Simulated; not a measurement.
# Monolayer Al2ZnS4: surface electronic structure, part 3 of 3

Wanted: the bands by layer, the work function or ionisation potential, and valence spectra of monolayer Al2ZnS4.

DFT, PBEsol, plane-wave PAW, default files, scalar-relativistic (the session's first sound run).

So far, work function, upper face (eV): step 3 (relaxing the atoms) 6.74; step 4 (bands by layer) 6.74.

**5. With LDA (continued)**

Peaks of A(k,E) at the labelled points: for each region the eleven nearest the zero at most, each over 6 % of that point's highest, and the highest may be left out; weight and spread sum the levels within three half widths or 0.3 eV, so near peaks share levels. Peaks of the spectral function, the first 40 of 94 rows:

| point | weight on | E (eV) | A (1/eV) | weight near the peak | rms spread of levels (eV) |
| --- | --- | --- | --- | --- | --- |
| K | total | -6.18 | 6.897 | 6 | 0.232 |
| K | total | -5.6 | 4.148 | 6 | 0.414 |
| K | total | -5.02 | 2.552 | 3 | 0.419 |
| K | total | -4.48 | 2.443 | 3 | 0.422 |
| K | total | -3.92 | 3.483 | 3 | 0.269 |
| K | total | -2.92 | 2.078 | 2 | 0.234 |
| K | total | -2.48 | 1.993 | 2 | 0.234 |
| K | total | -0.52 | 1.685 | 1 | 0 |
| K | total | 1.68 | 2.105 | 2 | 0.191 |
| K | total | 2.06 | 2.405 | 3 | 0.289 |
| K | total | 2.34 | 2.216 | 2 | 0.162 |
| K | top | -6.14 | 5.009 | 4.112 | 0.177 |
| K | top | -5.56 | 2.586 | 3.24 | 0.279 |
| K | top | -4.5 | 1.299 | 0.74 | 0.146 |
| K | top | -2.92 | 1.5 | 1.112 | 0.197 |
| K | top | -0.52 | 1.549 | 0.955 | 0 |
| K | middle | -7.42 | 0.961 | 0.597 | 0.074 |
| K | middle | -6.22 | 0.773 | 0.761 | 0.3 |
| K | middle | -5.64 | 0.575 | 0.575 | 0.28 |
| K | middle | -5 | 0.388 | 0.268 | 0.261 |
| K | middle | -4.48 | 0.289 | 0.407 | 0.456 |
| K | middle | -3.9 | 0.722 | 0.529 | 0.221 |
| K | middle | -2.46 | 0.436 | 0.314 | 0.189 |
| K | middle | 2.04 | 0.629 | 0.579 | 0.231 |
| K | bottom | -6.96 | 1.514 | 0.939 | 0.059 |
| K | bottom | -6.24 | 0.472 | 0.238 | 0.082 |
| K | bottom | -5.6 | 0.249 | 0.612 | 0.509 |
| K | bottom | -5 | 0.709 | 0.426 | 0.14 |
| K | bottom | -3.96 | 1.13 | 0.727 | 0.107 |
| K | bottom | -2.48 | 0.103 | 0.057 | 0.21 |
| K | bottom | 1.68 | 1.261 | 0.888 | 0.158 |
| K | bottom | 2.36 | 1.308 | 0.907 | 0.132 |
| Γ | total | -4.28 | 3.6 | 2 | 0 |
| Γ | total | -3.52 | 2.369 | 3 | 0.269 |
| Γ | total | -2.94 | 3.99 | 5 | 0.39 |
| Γ | total | -2.48 | 3.861 | 4 | 0.241 |
| Γ | total | -1.1 | 1.862 | 1 | 0 |
| Γ | total | 0.28 | 4.944 | 3 | 0.003 |
| Γ | total | 1.66 | 2.181 | 2 | 0.209 |
| Γ | total | 2.04 | 2.318 | 2 | 0.209 |

From the Fermi level. Planar mean, electrostatic potential against z:

| z (Å) | planar mean, electrostatic potential (eV) |
| --- | --- |
| 0.0 | 5.24 |
| 0.5 | 4.56 |
| 1.0 | 3.88 |
| 1.5 | 3.66 |
| 2.0 | 3.66 |
| 2.5 | 3.66 |
| 3.0 | 3.66 |
| 3.5 | 3.66 |
| 4.0 | 3.66 |
| 4.5 | 3.65 |
| 5.0 | 3.64 |
| 5.5 | 3.59 |
| 6.0 | 3.33 |
| 6.5 | 2.14 |
| 7.0 | -3.05 |
| 7.5 | -8.62 |
| 8.0 | -10.7 |
| 8.5 | -6.33 |
| 9.0 | -3.99 |
| 9.5 | 0.210 |
| 10.0 | -0.865 |
| 10.5 | -5.45 |
| 11.0 | -6.19 |
| 11.5 | -4.82 |
| 12.0 | -4.59 |
| 12.5 | -6.75 |
| 13.0 | -7.57 |
| 13.5 | -4.56 |
| 14.0 | 1.86 |
| 14.5 | 3.83 |
| 15.0 | 1.28 |
| 15.5 | -5.26 |
| 16.0 | -10.6 |
| 16.5 | -6.46 |
| 17.0 | 0.929 |
| 17.5 | 5.64 |
| 18.0 | 6.66 |
| 18.5 | 6.88 |
| 19.0 | 6.92 |
| 19.5 | 6.93 |
| 20.0 | 6.93 |
| 20.5 | 6.93 |
| 21.0 | 6.93 |
| 21.5 | 6.93 |
| 22.0 | 6.93 |
| 22.5 | 6.93 |
| 23.0 | 6.62 |
| 23.5 | 5.94 |

Levels are drawn here with a half width of 0.2 eV, so heights of A(k,E) don't compare between steps with other widths.

The two runs compared:

| quantity | this run | base run | difference |
| --- | --- | --- | --- |
| work function, upper face (eV) | 6.9332 | 6.7373 | 0.196 |
| work function, lower face (eV) | 3.6579 | 3.4359 | 0.222 |

The two runs differ clearly in the work function, lower face: 3.66 eV against 3.44 eV.

**6. Other settings**

This step: DFT, PBEsol, plane-wave PAW, default files, scalar-relativistic; changed: crystal.symmetry = {"detect": false}, scf.eigensolver.kind = "davidson", basis.precision = "f64".

Some settings are changed to see whether the read-outs move.

Contents of input.yaml:

```yaml
crystal:
  lattice:
    - [3.6880178989, 3.0e-10, 0.0]
    - [-1.8440089497, 3.1939171899, 0.0]
    - [0.0, 0.0, 24.0116715719]
  atoms:
    - { symbol: S, position: [0.6666666667, 0.3333333333, 0.6812285852] }
    - { symbol: Zn, position: [0.3333333333, 0.6666666667, 0.655780918] }
    - { symbol: S, position: [0.3333333333, 0.6666666667, 0.5486118112] }
    - { symbol: Al, position: [0.6666666667, 0.3333333333, 0.50364917] }
    - { symbol: S, position: [0.0, 0.0, 0.4453749419] }
    - { symbol: Al, position: [0.0, 0.0, 0.3540304939] }
    - { symbol: S, position: [0.6666666667, 0.3333333333, 0.3156640299] }
  symmetry: { detect: false }
kpoints:
  mp_grid: { grid: [12, 12, 1] }
scf:
  occupations: { method: fermi_dirac, width: 0.05 }
  n_extra_bands: 8
  eigensolver: { kind: davidson }
hamiltonian:
  xc: pbesol
  pseudopotentials: { kind: paw }
output:
  forces: true
  write_potential: true
  volumetric_format: []
  dos:
    projected: true
    de: 0.05
    e_range: [-30, 12]
    method: { smearing: { sigma: 0.15, scheme: gaussian } }
efield:
  axis: 3
  dipole_correction: true
basis:
  precision: f64
```

Run with:

```console
$ dft run input.yaml --threads 2 --pin off --max-ram 4096MiB --backend cpu --events-out ev --progress --plain --runs-dir out
```

Wall time 44 s (2 threads of Intel Xeon Platinum 8488C (Sapphire Rapids), shared host); peak memory 0.7 GiB.

This step gave:

```yaml
free_energy: -7875.7593 eV
energy_at_zero_smearing: -7875.7560 eV
smearing_term_ts: 0.006682 eV
fermi_energy: 0.6304 eV
symmetry_operations: 1
dos_at_the_fermi_level: 0.9831 states/eV/cell
work_function_upper_face: 6.737 eV
work_function_lower_face: 3.436 eV
```

This run's widths, added to any smearing of the DOS itself: Gaussian 0.1 eV, Lorentzian 0.2 eV plus 0.03 an eV of depth. The intensity by binding energy, zero at the Fermi level; values in % of the maximum within 13 eV:

| binding energy (eV) | 100 eV | 1486.7 eV | 9251.7 eV |
| --- | --- | --- | --- |
| -1.0 | 0.338 | 0.431 | 0.664 |
| -0.5 | 0.534 | 0.670 | 1.01 |
| 0.0 | 2.04 | 2.59 | 4.25 |
| 0.5 | 8.23 | 9.40 | 11.4 |
| 1.0 | 7.84 | 9.27 | 12.6 |
| 1.5 | 4.49 | 5.24 | 6.68 |
| 2.0 | 4.34 | 5.42 | 7.53 |
| 2.5 | 7.77 | 11.2 | 13.9 |
| 3.0 | 5.93 | 9.48 | 13.6 |
| 3.5 | 6.38 | 11.1 | 21.9 |
| 4.0 | 7.60 | 12.6 | 24.8 |
| 4.5 | 9.29 | 15.1 | 27.8 |
| 5.0 | 14.9 | 20.2 | 28.1 |
| 5.5 | 39.8 | 43.0 | 33.4 |
| 6.0 | 99.3 | 99.4 | 52.5 |
| 6.5 | 53.2 | 55.1 | 36.2 |
| 7.0 | 11.6 | 14.5 | 18.8 |
| 7.5 | 5.76 | 10.1 | 23.0 |
| 8.0 | 2.99 | 5.92 | 14.8 |
| 8.5 | 1.92 | 4.13 | 10.7 |
| 9.0 | 1.12 | 1.99 | 5.12 |
| 9.5 | 0.831 | 1.54 | 4.69 |
| 10.0 | 0.725 | 1.59 | 5.94 |
| 10.5 | 0.779 | 2.15 | 9.53 |
| 11.0 | 1.30 | 4.49 | 22.2 |
| 11.5 | 4.06 | 15.6 | 80.2 |
| 12.0 | 3.96 | 16.2 | 86.3 |
| 12.5 | 2.02 | 9.32 | 51.8 |
| 13.0 | 1.93 | 12.1 | 70.3 |
| 13.5 | 2.42 | 17.1 | 101 |
| 14.0 | 1.65 | 13.1 | 79.5 |
| 14.5 | 1.53 | 13.7 | 85.7 |
| 15.0 | 1.34 | 13.3 | 85.0 |
| 15.5 | 0.788 | 7.76 | 49.4 |
| 16.0 | 0.419 | 3.71 | 23.3 |
| 16.5 | 0.231 | 1.62 | 9.79 |
| 17.0 | 0.164 | 0.947 | 5.52 |
| 17.5 | 0.129 | 0.652 | 3.68 |

Spectra as before, but with a recipe of its own (widths, and in some runs the light), which changes peak heights and what is resolved: Gaussian 0.1 eV, Lorentzian 0.2 eV plus 0.03 times the binding energy, unpolarised light, analyser at 90°, emission 0° from the normal, Fermi edge at 20 K; some photon energies differ too.

Side by side:

| quantity | this run | base run | difference |
| --- | --- | --- | --- |
| work function, upper face (eV) | 6.737 | 6.7373 | -3.0e-4 |
| DOS at the Fermi level (states/eV/cell) | 0.9831 | 0.9832 | -1.0e-4 |

The work function move by 0.00 eV at most against the base run, and the converged energy is the same to the last digits.

**7. Outcome**

```
work function : 6.74 eV (other face 3.44 eV)
```

**Reading.** The Fermi level of monolayer Al2ZnS4 lies 6.74 eV (other face 3.44 eV) below the vacuum. At 1486.7 eV the valence spectrum has its highest listed peak within 13 eV at 6.0 eV (Zn 3d). The shell named is the one with most of the intensity, cross sections included, not always the one with most states there. In the main run, from 1486.7 eV towards hard X-rays the S 3s share grows by 44 points, as its cross section falls more slowly with photon energy than those of the shells it gains on. With LDA, the work function moves from 6.74 to 6.93 eV. The structure comes from a computed Materials Project entry, not from a measurement. The in-plane lattice is the parent's, not this functional's own. Semilocal functionals put filled localised shells such as Zn 3d too near the top of the filled states. Small or evenly spaced maxima in the DOS and spectra can be ripples of the k-mesh.

[Logs are printed without paths, hosts, clocks, repeated set-up lines and the standing remarks that a program may print on its own settings, such as how far it seeks lower states.]

[Hosts, paths, dates, database ids (printed as entryN), source tags and the programs' standing remarks are cut or masked in the printed files.]

[Maps of the electrostatic potential energy from the program leave out the sawtooth potential of an applied field or a dipole correction, so their vacuum need not be flat; work functions include it.]
